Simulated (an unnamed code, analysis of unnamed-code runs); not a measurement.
# F_i (4-fold void) (0) in a 64-atom cell of KPF6 (R-3)

Aim: the structure, spin and electronic states of F_i (4-fold void) in KPF6 (R-3) with charge 0. The model is a cell of 64 host atoms with 1 F put in.

Calculated with the unnamed code; plane-wave PAW DFT, PBEsol; relaxation and single points of a defect supercell.

## 1. The structure

The cell holds 65 atoms: 8 K, 8 P and 49 F. Its edges and angles: a = 9.659 Å, b = 9.659 Å, c = 9.659 Å, α = 98.2°, β = 98.2°, γ = 98.2°. It derives from KPF6 (space group R-3). Nearest the centre at fractional (0.475, 0.191, 0.326): F65 at 0.00 Å, F7 at 1.86 Å, F37 at 1.87 Å, F8 at 1.96 Å, F36 at 1.98 Å, K1 at 2.37 Å, P42 at 2.68 Å, F14 at 2.83 Å.

Structure file:

```xyz
65
Lattice="7.2998 4.2145 4.7159 -7.2998 4.2145 4.7159 0.0000 -8.4291 4.7159" Properties=species:S:1:pos:R:3 pbc="T T T"
K     0.0000    0.0000    3.5369
P     0.0000    0.0000    0.0000
F    -2.4672    1.5152    3.3035
F    -0.0786   -2.8943    3.3035
F    -2.5458   -1.3791    3.7703
F     0.0786    2.8943    3.7703
F     2.4672   -1.5152    3.7703
F     2.5458    1.3791    3.3035
K     0.0000   -4.2145    5.8948
P     0.0000   -4.2145    2.3579
F    -2.4672   -2.6993    5.6615
F    -0.0786   -7.1088    5.6615
F    -2.5458   -5.5936    6.1282
F     0.0786   -1.3202    6.1282
F     2.4672   -5.7298    6.1282
F     2.5458   -2.8355    5.6615
K    -3.6499    2.1073    5.8948
P    -3.6499    2.1073    2.3579
F    -6.1171    3.6225    5.6615
F    -3.7285   -0.7870    5.6615
F    -6.1957    0.7282    6.1282
F    -3.5713    5.0016    6.1282
F    -1.1827    0.5921    6.1282
F    -1.1041    3.4864    5.6615
K    -3.6499   -2.1073    8.2528
P    -3.6499   -2.1073    4.7159
F    -6.1171   -0.5921    8.0194
F    -3.7285   -5.0016    8.0194
F    -6.1957   -3.4864    8.4861
F    -3.5713    0.7870    8.4861
F    -1.1827   -3.6225    8.4861
F    -1.1041   -0.7282    8.0194
K     3.6499    2.1073    5.8948
P     3.6499    2.1073    2.3579
F     1.1827    3.6225    5.6615
F     3.5713   -0.7870    5.6615
F     1.1041    0.7282    6.1282
F     3.7285    5.0016    6.1282
F     6.1171    0.5921    6.1282
F     6.1957    3.4864    5.6615
K     3.6499   -2.1073    8.2528
P     3.6499   -2.1073    4.7159
F     1.1827   -0.5921    8.0194
F     3.5713   -5.0016    8.0194
F     1.1041   -3.4864    8.4861
F     3.7285    0.7870    8.4861
F     6.1171   -3.6225    8.4861
F     6.1957   -0.7282    8.0194
K     0.0000    4.2145    8.2528
P     0.0000    4.2145    4.7159
F    -2.4672    5.7298    8.0194
F    -0.0786    1.3202    8.0194
F    -2.5458    2.8355    8.4861
F     0.0786    7.1088    8.4861
F     2.4672    2.6993    8.4861
F     2.5458    5.5936    8.0194
K     0.0000    0.0000   10.6107
P     0.0000    0.0000    7.0738
F    -2.4672    1.5152   10.3773
F    -0.0786   -2.8943   10.3773
F    -2.5458   -1.3791   10.8440
F     0.0786    2.8943   10.8440
F     2.4672   -1.5152   10.8440
F     2.5458    1.3791   10.3773
F     2.0749    0.0642    4.6806
```

Screening for the image-charge correction: ε∞ = (1.89, 1.89, 1.92), ε0 = (7.50, 7.50, 5.15), from a response run on this crystal (DFPT, PBEsol) at that run's own cell.

The cell's shortest repeat is 9.7 Å.

The total moment is held at 1 μB.

## 2. Geometry, PBEsol

Each atom starts 0.05 Å or so off its site in a random direction. Forces are taken at the zone centre alone. The electron count is odd, so at least one spin is unpaired; this run locks the moment at 1 μB.

File q0_M1.relax_smeared/input.yaml:

```yaml
crystal:
  lattice:
    - [3.64990404, 2.10727308, 2.35793109]
    - [-3.64990404, 2.10727308, 2.35793109]
    - [0.0, -4.21454616, 2.35793109]
  atoms:
    - { symbol: K, position: [0.5, 0.5, 0.5] }
    - { symbol: P, position: [0.0, 0.0, 0.0] }
    - { symbol: F, position: [0.24886414, 0.92483747, 0.22733044] }
    - { symbol: F, position: [0.22733044, 0.24886414, 0.92483747] }
    - { symbol: F, position: [0.07516253, 0.77266956, 0.75113586] }
    - { symbol: F, position: [0.77266956, 0.75113586, 0.07516253] }
    - { symbol: F, position: [0.75113586, 0.07516253, 0.77266956] }
    - { symbol: F, position: [0.92483747, 0.22733044, 0.24886414] }
  supercell: [2, 2, 2]
  defects:
    - { interstitial: { symbol: F, position: [0.475497, 0.191254, 0.325764] } }
basis:
  ecutwfc: 420
  xc_grid: 2
hamiltonian:
  xc: pbesol
  pseudopotentials: { kind: paw, paw: { folder: soft_1 }, xc_functional: pbe }
kpoints:
  mp_grid: { grid: [1, 1, 1] }
magnetization:
  spin_polarized: true
  initial_magnetization: 1
  spin_locking: { lock_magnetization: hard }
scf:
  occupations: { method: fermi_dirac, width: 0.01 }
  max_iter: 100
output:
  forces: true
  charged_corrections: { epsilon: [1.89, 1.89, 1.92], static_epsilon: [7.5, 7.5, 5.15] }
relax:
  f_tol: 0.01
  max_steps: 80
  random_displacement: { amplitude: 0.05, seed: 4637 }
checkpoint:
  write: "../q0_M1.relax_smeared.run"
  compress: false
  write_wavefunctions: true
  write_every: 100000
```

Command:

```bash
$ dft run input.yaml --threads 4 --pin off --max-ram 11304MiB --backend cpu --events-out ev --progress --plain --runs-dir out
```

Numbers of over 12 decimals in the logs are rounded to 6 here.

The log of the run:

```text
[... repeated set-up lines and file paths are left out, and long positions are rounded to six places ...]
Engine: dft, aarch64-unknown-linux-gnu
Pseudopotentials: kind: paw
Pseudopotential: K, paw, valence charge 9, recommended cutoff 420 eV (normal), soft_1/K.paw
Pseudopotential: P, paw, valence charge 5, recommended cutoff 420 eV (normal), soft_1/P.paw
Pseudopotential: F, paw, valence charge 7, recommended cutoff 420 eV (normal), soft_1/F.paw
Functional definition: PBEsol
  exchange = pbesol_x
  correlation = pbesol_c
Crystal: 65 atoms, lattice volume = 870.512 Å³
Basis set: ecut = 420 eV, 16965 PW (Γ), exchange–correlation on 144×144×144 points (8 copies of the dense FFT grid, shifted against one another)
Bands: 293, of which v1, the nominal top of the filled ones, is band 228 counted from 1 (227 counted from 0)
Symmetry: 1 space group operations
k-points: 1
Non-local potential: K, projectors of the file, l = 0: 3, l = 1: 2, l = 2: 2
Non-local potential: P, projectors of the file, l = 0: 2, l = 1: 2, l = 2: 1
Non-local potential: F, projectors of the file, l = 0: 2, l = 1: 2, l = 2: 1
PAW form: soft (Blöchl's): semilocal exchange-correlation on the pseudo side does not see the compensation charge
PAW frozen core: K, regenerated for the run's functional, and the local potential with it (the file was generated under x = pbe(κ = 0.804, μ = 0.219515), c = pbe(β = 0.066725))
PAW frozen core: P, regenerated for the run's functional, and the local potential with it (the file was generated under x = pbe(κ = 0.804, μ = 0.219515), c = pbe(β = 0.066725))
PAW frozen core: F, regenerated for the run's functional, and the local potential with it (the file was generated under x = pbe(κ = 0.804, μ = 0.219515), c = pbe(β = 0.066725))
PAW one-centre angular grid: K, 110 points (default); XC on 64 Gauss nodes
PAW one-centre angular grid: P, 110 points (default); XC on 64 Gauss nodes
PAW one-centre angular grid: F, 110 points (default); XC on 64 Gauss nodes
Initial density: superposition of atomic densities (chi_scale 0.1, normalization cell, long waves kept (reshape's long-wave potential 0.17 eV rms))
Starting moments: Σ|m| = 1 μB on 65 of 65 sites
Initial wavefunctions: pseudopotential atomic-orbital guess
Functional: x = pbesol(κ = 0.804, μ = 0.123457), c = pbesol(β = 0.046)
SCF iter   1: F=—  HF=-57339.927921 eV  |F-HF|=—  |Δ(HF+E_count)|=         —  Δρ=4.11e-2 (↑3.60e-2 ↓4.11e-2)  dr2=6.36e1  dr2_m=1.26e0  M=1.000 μB ∫|m|=1.078 μB  β_m=0.30  ethr=3.10e-3  ⟨swp⟩=8.0  Hψ=3168  notcnv=0  defer=57
preconditioner: auto → Resta (q_TF=auto, 2.449 Å⁻¹)  ε∞=3.6  [insulator: Δε(μ)=0.528 eV  Ē_g=16.473 eV  σ=0.010 eV  W_gap=1.00  n_scr=212 (ndim 8)  ℏωp=26.4 eV  f_vac=0.075  D(μ)=0.00/eV (n_scr^D=0)  ε∞_Penn≈3.6]
spin=Collinear: Resta preconditioning applied to the charge; magnetization (m = ρ↑ − ρ↓) channel mixes plain (no charge-response kernel on spin).
SCF iter   2: F=—  HF=-57325.888317 eV  |F-HF|=—  |Δ(HF+E_count)|=    1.40e1  Δρ=2.82e-2 (↑2.55e-2 ↓2.82e-2)  dr2=3.21e1  dr2_m=6.85e-1  M=1.000 μB ∫|m|=1.070 μB  β_m=0.64  ethr=3.10e-3  ⟨swp⟩=3.0  Hψ=1144  notcnv=0  defer=122
SCF iter   3: F=—  HF=-57311.376142 eV  |F-HF|=—  |Δ(HF+E_count)|=    1.45e1  Δρ=7.76e-3 (↑5.75e-3 ↓7.76e-3)  dr2=1.83e0  dr2_m=3.44e-2  M=1.000 μB ∫|m|=1.092 μB  β_m=0.75  ethr=3.10e-3  ⟨swp⟩=4.5  Hψ=1413  notcnv=0  defer=114
SCF iter   4: F=—  HF=-57310.857537 eV  |F-HF|=—  |Δ(HF+E_count)|=   5.19e-1  Δρ=6.00e-3 (↑4.24e-3 ↓6.00e-3)  dr2=6.21e-1  dr2_m=2.05e-2  M=1.000 μB ∫|m|=1.089 μB  β_m=0.71  ethr=4.02e-4  ⟨swp⟩=4.0  Hψ=1060  notcnv=0  defer=114
SCF iter   5: F=—  HF=-57310.718627 eV  |F-HF|=—  |Δ(HF+E_count)|=   1.39e-1  Δρ=1.87e-3 (↑1.40e-3 ↓1.87e-3)  dr2=5.42e-2  dr2_m=1.85e-3  M=1.000 μB ∫|m|=1.083 μB  β_m=0.70  ethr=1.37e-4  ⟨swp⟩=3.5  Hψ=1095  notcnv=0  defer=114
SCF iter   6: F=—  HF=-57310.721338 eV  |F-HF|=—  |Δ(HF+E_count)|=   2.71e-3  Δρ=7.51e-4 (↑6.60e-4 ↓7.51e-4)  dr2=1.04e-2  dr2_m=1.98e-4  M=1.000 μB ∫|m|=1.081 μB  β_m=0.71  ethr=1.19e-5  ⟨swp⟩=4.0  Hψ=1081  notcnv=0  defer=114
SCF iter   7: F=—  HF=-57310.724905 eV  |F-HF|=—  |Δ(HF+E_count)|=   3.57e-3  Δρ=2.61e-4 (↑1.91e-4 ↓2.61e-4)  dr2=1.15e-3  dr2_m=7.79e-5  M=1.000 μB ∫|m|=1.080 μB  β_m=0.83  ethr=2.29e-6  ⟨swp⟩=2.0  Hψ=926  notcnv=0  defer=114
SCF iter   8: F=—  HF=-57310.727931 eV  |F-HF|=—  |Δ(HF+E_count)|=   3.03e-3  Δρ=1.41e-4 (↑1.15e-4 ↓1.41e-4)  dr2=3.47e-4  dr2_m=7.17e-6  M=1.000 μB ∫|m|=1.080 μB  β_m=0.71  ethr=2.52e-7  ⟨swp⟩=3.0  Hψ=1037  notcnv=0  defer=114
SCF iter   9: F=—  HF=-57310.727945 eV  |F-HF|=—  |Δ(HF+E_count)|=   1.42e-5  Δρ=4.64e-5 (↑2.41e-5 ↓4.64e-5)  dr2=2.14e-5  dr2_m=3.43e-6  M=1.000 μB ∫|m|=1.080 μB  β_m=0.81  ethr=7.63e-8  ⟨swp⟩=2.5  Hψ=913  notcnv=0  defer=114
SCF iter  10: F=—  HF=-57310.727961 eV  |F-HF|=—  |Δ(HF+E_count)|=   1.58e-5  Δρ=1.98e-5 (↑1.56e-5 ↓1.98e-5)  dr2=6.41e-6  dr2_m=1.65e-7  M=1.000 μB ∫|m|=1.080 μB  β_m=0.69  ethr=4.70e-9  ⟨swp⟩=2.5  Hψ=979  notcnv=0  defer=114
SCF iter  11: F=-57310.727960 eV  HF=-57310.727960 eV  |F-HF|=1.06e-7  |Δ(HF+E_count)|=   6.55e-7  Δρ=3.16e-6 (↑3.11e-6 ↓3.16e-6)  dr2=3.87e-7  dr2_m=1.13e-8  M=1.000 μB ∫|m|=1.080 μB  ethr=5.49e-10  ⟨swp⟩=5.0  Hψ=1884  notcnv=0
SCF 1 converged in 11 iterations: F = -57310.727960 eV  dr2 = 3.87e-7
  greatest PAW one-centre occupation: 0.987 electrons in one spin orbital (limit 2), on the K atom at site 0 (counted from 0), in its partial waves of l = 0
relax step   1: F+E_penalty+E_count = -57310.72796035 eV  Δ(F+E_penalty+E_count) = +0.000e0 eV  max|allowed force component| = 3.583e0 eV/Å  Δτ_max = 0.0000 Å  (11 SCF iters, dr2 threshold 2.50e-6 eV, accepted)
[... the SCF cycles and remarks between the steps are left out from here to the last step ...]
relax step   2: F+E_penalty+E_count = -57312.80661048 eV  Δ(F+E_penalty+E_count) = -2.079e0 eV  max|allowed force component| = 2.582e0 eV/Å  Δτ_max = 0.1947 Å  (7 SCF iters, dr2 threshold 1.00e-4 eV, accepted)
relax step   3: F+E_penalty+E_count = -57313.70935171 eV  Δ(F+E_penalty+E_count) = -9.027e-1 eV  max|allowed force component| = 1.298e0 eV/Å  Δτ_max = 0.1948 Å  (8 SCF iters, dr2 threshold 1.00e-4 eV, accepted)
relax step   4: F+E_penalty+E_count = -57313.87997494 eV  Δ(F+E_penalty+E_count) = -1.706e-1 eV  max|allowed force component| = 4.561e-1 eV/Å  Δτ_max = 0.2000 Å  (7 SCF iters, dr2 threshold 1.00e-4 eV, accepted)
relax step   5: F+E_penalty+E_count = -57313.93120929 eV  Δ(F+E_penalty+E_count) = -5.123e-2 eV  max|allowed force component| = 1.891e-1 eV/Å  Δτ_max = 0.1174 Å  (7 SCF iters, dr2 threshold 2.57e-5 eV, accepted)
[...]
relax step  23: F+E_penalty+E_count = -57314.00656666 eV  Δ(F+E_penalty+E_count) = +3.684e-2 eV  max|allowed force component| = 4.330e-1 eV/Å  Δτ_max = 0.1988 Å  (8 SCF iters, dr2 threshold 1.00e-4 eV, rejected (line search))
relax step  24: F+E_penalty+E_count = -57314.08696168 eV  Δ(F+E_penalty+E_count) = -4.356e-2 eV  max|allowed force component| = 2.002e-1 eV/Å  Δτ_max = 0.0972 Å  (10 SCF iters, accepted)
relax step  25: F+E_penalty+E_count = -57314.09986004 eV  Δ(F+E_penalty+E_count) = -1.290e-2 eV  max|allowed force component| = 3.908e-2 eV/Å  Δτ_max = 0.1000 Å  (7 SCF iters, dr2 threshold 8.20e-6 eV, accepted)
relax step  26: F+E_penalty+E_count = -57314.10415523 eV  Δ(F+E_penalty+E_count) = -4.295e-3 eV  max|allowed force component| = 6.284e-2 eV/Å  Δτ_max = 0.0956 Å  (9 SCF iters, accepted)
relax step  27: F+E_penalty+E_count = -57314.10615287 eV  Δ(F+E_penalty+E_count) = -1.998e-3 eV  max|allowed force component| = 9.158e-2 eV/Å  Δτ_max = 0.0372 Å  (8 SCF iters, dr2 threshold 2.47e-7 eV, accepted)
relax step  28: F+E_penalty+E_count = -57314.10759640 eV  Δ(F+E_penalty+E_count) = -1.444e-3 eV  max|allowed force component| = 5.466e-2 eV/Å  Δτ_max = 0.0362 Å  (6 SCF iters, dr2 threshold 8.39e-6 eV, accepted)
relax step  29: F+E_penalty+E_count = -57314.10856561 eV  Δ(F+E_penalty+E_count) = -9.692e-4 eV  max|allowed force component| = 2.548e-2 eV/Å  Δτ_max = 0.0463 Å  (7 SCF iters, dr2 threshold 1.06e-6 eV, accepted)
relax step  30: F+E_penalty+E_count = -57314.10908374 eV  Δ(F+E_penalty+E_count) = -5.181e-4 eV  max|allowed force component| = 3.893e-2 eV/Å  Δτ_max = 0.0351 Å  (7 SCF iters, dr2 threshold 1.41e-7 eV, accepted)
relax step  31: F+E_penalty+E_count = -57314.10945618 eV  Δ(F+E_penalty+E_count) = -3.724e-4 eV  max|allowed force component| = 4.260e-2 eV/Å  Δτ_max = 0.0320 Å  (7 SCF iters, dr2 threshold 3.29e-7 eV, accepted)
relax step  32: F+E_penalty+E_count = -57314.10982109 eV  Δ(F+E_penalty+E_count) = -3.649e-4 eV  max|allowed force component| = 3.658e-2 eV/Å  Δτ_max = 0.0175 Å  (6 SCF iters, dr2 threshold 1.81e-6 eV, accepted)
relax step  33: F+E_penalty+E_count = -57314.11009333 eV  Δ(F+E_penalty+E_count) = -2.722e-4 eV  max|allowed force component| = 2.875e-2 eV/Å  Δτ_max = 0.0126 Å  (6 SCF iters, dr2 threshold 9.87e-7 eV, accepted)
relax step  34: F+E_penalty+E_count = -57314.11025542 eV  Δ(F+E_penalty+E_count) = -1.621e-4 eV  max|allowed force component| = 1.699e-2 eV/Å  Δτ_max = 0.0159 Å  (7 SCF iters, dr2 threshold 5.10e-7 eV, accepted)
relax step  35: F+E_penalty+E_count = -57314.11038047 eV  Δ(F+E_penalty+E_count) = -1.250e-4 eV  max|allowed force component| = 1.146e-2 eV/Å  Δτ_max = 0.0235 Å  (7 SCF iters, dr2 threshold 1.01e-7 eV, accepted)
relax step  36: F+E_penalty+E_count = -57314.11043691 eV  Δ(F+E_penalty+E_count) = -5.645e-5 eV  max|allowed force component| = 1.128e-2 eV/Å  Δτ_max = 0.0144 Å  (7 SCF iters, accepted)
relax step  37: F+E_penalty+E_count = -57314.11047630 eV  Δ(F+E_penalty+E_count) = -3.939e-5 eV  max|allowed force component| = 1.100e-2 eV/Å  Δτ_max = 0.0118 Å  (7 SCF iters, accepted)
relax step  38: F+E_penalty+E_count = -57314.11049808 eV  Δ(F+E_penalty+E_count) = -2.178e-5 eV  max|allowed force component| = 9.495e-3 eV/Å  Δτ_max = 0.0094 Å  (7 SCF iters, dr2 threshold 1.15e-7 eV, accepted)
iter 1 solved again at ethr=1.93e-12 eV; its pass at ethr=3.10e-3 eV (dr2=8.79e-9 eV) is discarded
SCF iter   1: F=—  HF=-57314.110498 eV  |F-HF|=—  |Δ(HF+E_count)|=         —  Δρ=7.58e-7 (↑4.68e-7 ↓7.58e-7)  dr2=8.73e-9  dr2_m=6.05e-10  M=1.000 μB ∫|m|=1.087 μB  β_m=0.30  ethr=1.93e-12  ⟨swp⟩=2.0  Hψ=2069  notcnv=0  defer=114
SCF iter   2: F=-57314.110498 eV  HF=-57314.110498 eV  |F-HF|=2.91e-9  |Δ(HF+E_count)|=   1.10e-9  Δρ=3.61e-7 (↑2.99e-7 ↓3.61e-7)  dr2=3.19e-9  dr2_m=1.62e-10  M=1.000 μB ∫|m|=1.087 μB  ethr=1.92e-12  ⟨swp⟩=2.5  Hψ=1034  notcnv=0
SCF 39 converged in 2 iterations: F = -57314.110498 eV  dr2 = 3.19e-9
relax step  39: F+E_penalty+E_count = -57314.11049808 eV  Δ(F+E_penalty+E_count) = -2.867e-9 eV  max|allowed force component| = 9.497e-3 eV/Å  Δτ_max = 0.0000 Å  (2 SCF iters, accepted)
NSCF: frozen V_eff on 1 k-points
the band table was solved once a step of the walk had ended and its energy, with any forces and stress, was formed, with the checks that follow a solve (2389 applications of the Hamiltonian). They found nothing against the state; [...]
SCF converged after 2 iterations
Magnetization: 1.0000 μB (228.0000 up, 227.0000 down)
Absolute magnetization: 1.0886 μB (∫|ρ↑−ρ↓|, with the PAW one-centre terms)
Spin contamination: 0.0017 ħ² per cell (⟨S²⟩ above its minimum at these occupations)
Per-site moments (μB) at R_I (Å): [(-0.000641157, 1.053608), (-3.239084988886943e-6, 0.668465), (-9.734314571463247e-8, 0.670958), [... 62 left out ...]
Free energy (F): -57314.110498 eV
Harris-Foulkes:  -57314.110498 eV  (|F-HF|=2.91e-9)
Internal energy: -57314.110498 eV  (E = F + TS)
E sigma→0 (E₀):  -57314.110498 eV
Fermi energy:    1.438415 (↑ 4.223728, ↓ 1.438415) eV
--- Per-component energies (eV) ---
  E_band       = -3493.804235
  E_kinetic    = 12379.490512
  E_local      = -38611.246103  (includes V_loc(G=0)·N_el)
  E_nonlocal   = 4610.456804
  E_hartree    = 14307.075370
  E_xc         = -5386.373498
  E_vxc        = -6628.138754  (∫ρ·V_xc dr)
  E_paw        = -20145.402456  (= ΣΔE_a)
  E_vpaw       = -3858.551456  (= ΣTr[D̂ρ^β])
  E_aug_tail   = 0.034367  (compensation charges beyond the density's cutoff)
  E_ewald      = -24471.457035
  E_core_change = 3.311542  (= ΣΔE_core)
  E_smearing   = -0.000000  (= −TS)
  E_closure    = 0.000000  (closes the sum)
  Σ components = -57314.110498   (vs F -57314.110498, Δ=0.00e0)
--- Forces (eV/Å), atoms counted from 1 ---
  atom   1  K     -0.00076966     0.00014720    -0.00068747
  atom   2  P      0.00351952     0.00642844    -0.00597472
  [... 4 atoms left out ...]
  atom   7  F      0.00139150    -0.00143145    -0.00053509
  atom   8  F      0.00047996     0.00012719    -0.00173163
  [... 5 atoms left out ...]
  atom  14  F     -0.00046939     0.00015594    -0.00026611
  [... 1 atom left out ...]
  atom  16  F      0.00066562    -0.00168762     0.00063759
  [... 16 atoms left out ...]
  atom  33  K      0.00088542     0.00039947    -0.00021220
  [... 2 atoms left out ...]
  atom  36  F      0.00028856    -0.00139705     0.00008170
  atom  37  F     -0.00302320    -0.00347918     0.00090306
  [... 4 atoms left out ...]
  atom  42  P     -0.00051400     0.00420136     0.00289124
  [... 22 atoms left out ...]
  atom  65  F     -0.00014661     0.00061949    -0.00029085
  max |Σ_I F_I| component: 4.57e-6 eV/Å
--- Band table (eV) ---
  k-point 0 ↑: bands = ["-25.0009", "-24.9958", "-24.9897", "-24.9850", [... 285 left out ...] "13.4897", "13.5193", "13.5348", "13.5829"]
  k-point 0 ↓: bands = ["-25.0009", "-24.9958", "-24.9897", "-24.9850", [... 285 left out ...] "13.4908", "13.5209", "13.5366", "13.5847"]
--- Relaxed structure (39 steps of the walk, 36 accepted, 0 SCFs on fresh bases) ---
  F+E_penalty+E_count = -57314.11049808 eV   max|allowed force component| = 9.497e-3 eV/Å
  atoms:
    - { symbol: K, position: [0.237073, 0.255317, 0.256203] }
    - { symbol: P, position: [-0.003558, 0.002554, 0.004116] }
    [... 4 atoms left out ...]
    - { symbol: F, position: [0.378135, 0.033085, 0.388650] }
    - { symbol: F, position: [0.399431, 0.080980, 0.094288] }
    [... 5 atoms left out ...]
    - { symbol: F, position: [0.412520, 0.369701, 0.527621] }
    [... 1 atom left out ...]
    - { symbol: F, position: [0.460827, 0.112642, 0.626711] }
    [... 16 atoms left out ...]
    - { symbol: K, position: [0.762440, 0.243225, 0.244998] }
    [... 2 atoms left out ...]
    - { symbol: F, position: [0.616757, 0.120464, 0.469654] }
    - { symbol: F, position: [0.600181, 0.418048, 0.406587] }
    [... 4 atoms left out ...]
    - { symbol: P, position: [0.500717, -0.002536, 0.504813] }
    [... 22 atoms left out ...]
    - { symbol: F, position: [0.499792, 0.249584, 0.250503] }
```

Run time: 6.7 min. Hardware: 4 threads of Arm Neoverse V2, shared host; peak memory 1.7 GiB.

Step by step (22 of 39):

| step | energy less that of the first step (eV) | largest force component (eV/Å) |
| --- | --- | --- |
| 1 | 0.0000 | 3.5832 |
| 3 | -2.9814 | 1.2980 |
| 5 | -3.2032 | 0.1891 |
| 6 | -3.1735 | 0.3327 |
| 8 | -3.2194 | 0.0555 |
| 10 | -3.2226 | 0.0618 |
| 12 | -3.2249 | 0.1068 |
| 14 | -3.2259 | 0.0299 |
| 15 | -3.2262 | 0.0158 |
| 17 | -3.2279 | 0.1170 |
| 19 | -3.2373 | 0.1847 |
| 21 | -3.2927 | 0.3426 |
| 23 | -3.2786 | 0.4330 |
| 25 | -3.3719 | 0.0391 |
| 26 | -3.3762 | 0.0628 |
| 28 | -3.3796 | 0.0547 |
| 30 | -3.3811 | 0.0389 |
| 32 | -3.3819 | 0.0366 |
| 34 | -3.3823 | 0.0170 |
| 35 | -3.3824 | 0.0115 |
| 37 | -3.3825 | 0.0110 |
| 39 | -3.3825 | 0.0095 |

Relaxation steps 6, 9, 23 were tried and not accepted.

The atoms that moved most (Å, from the sites as typed, ahead of the random displacement, the mean shift of all atoms taken out):

| atom | dx | dy | dz | length |
| --- | --- | --- | --- | --- |
| F65 | -0.247 | 0.975 | 0.036 | 1.007 |
| F8 | -0.220 | -0.156 | -0.592 | 0.651 |
| F37 | 0.227 | 0.129 | 0.592 | 0.647 |
| F43 | -0.166 | -0.126 | 0.305 | 0.370 |
| F15 | 0.172 | 0.097 | -0.306 | 0.365 |
| F52 | -0.143 | -0.109 | 0.309 | 0.357 |
| F22 | 0.149 | 0.079 | -0.309 | 0.352 |
| F51 | -0.255 | -0.196 | -0.054 | 0.326 |

The largest force component ends at 0.0095 eV/Å, within the tolerance of 0.01 eV/Å. The energy fell by 3.38 eV, counted from the randomly displaced start.

Neighbours of F65 at the end:

| atom | distance (Å) |
| --- | --- |
| F37 | 2.073 |
| F8 | 2.074 |
| K33 | 2.554 |
| K1 | 2.554 |
| F36 | 2.790 |
| F6 | 2.791 |
| F35 | 2.841 |
| F7 | 2.842 |

(Part 1 of 2 ends here.)

[Logs are printed without paths, hosts, clocks, repeated set-up lines and the standing remarks that a program may print on its own settings, such as how far it seeks lower states.]

[Hosts, paths, dates, database ids (printed as entryN), source tags and the programs' standing remarks are cut or masked in the printed files.]

[A defect's name tells the site on which it was built; relaxed atoms can leave that site.]

[For some hosts the program warned that the k-mesh of the response run may be too coarse for force constants and the static dielectric constant; such warnings are not shown here.]
